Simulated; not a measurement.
Planning a GW calculation on TlBr (Pm-3m).

```yaml
crystal:
  lattice:
    - [3.98000, 0.00000, 0.00000]
    - [0.00000, 3.98000, 0.00000]
    - [0.00000, 0.00000, 3.98000]
  atoms:
    - { symbol: Tl, position: [0.00000, 0.00000, 0.00000] }
    - { symbol: Br, position: [0.50000, 0.50000, 0.50000] }
```

The cell and positions come from the Crystallography Open Database and are kept as given unless a step says otherwise. Spin-orbit coupling is left out unless a run names it.

Runs so far (start PBE, PAW set soft_1 files, 4×4×4 mesh). Times are wall times on 1 × NVIDIA GB200 (shared by 2 runs) with 24 threads of Arm Neoverse V2, shared host, good to a factor of about two.

```csv
bands summed,cutoff (eV),gap on the mesh (eV),time
76,60,2.636,2.8 s
198,120,2.823,3.7 s
```

**Question.** What should the next rung give, with 414 bands and screening to 200 eV, and where is the limit?

The error falls about as one over the bands when the cutoff rises with them. A line through the two highest rungs given predicts 2.883 eV; the run gave 2.981 eV, a miss of 0.097 eV, so the law fails here: the steps don't follow it yet. The two highest rungs put the limit near 3.125 eV, the pair below near 2.939 eV; neither can be trusted until a further rung is run.

Gaps are over the mesh's points; an edge off the mesh would be missed. Limits: not at the basis limit; no spin-orbit coupling; coarse k mesh.

[Paths, hosts, dates, memory and timing lines, banners, echoed tables and standing remarks are left out of the program output.]

[Logs are printed without paths, hosts, clocks, repeated set-up lines and the standing remarks that a program may print on its own settings, such as how far it seeks lower states.]

[Runs of the session that timed out or met a known fault of the program may be left out.]

[Cells called generated may have been cut or substituted from an entry of the Crystallography Open Database or the Materials Project.]

[Hosts, paths, dates, database ids (printed as entryN), source tags and the programs' standing remarks are cut or masked in the printed files.]
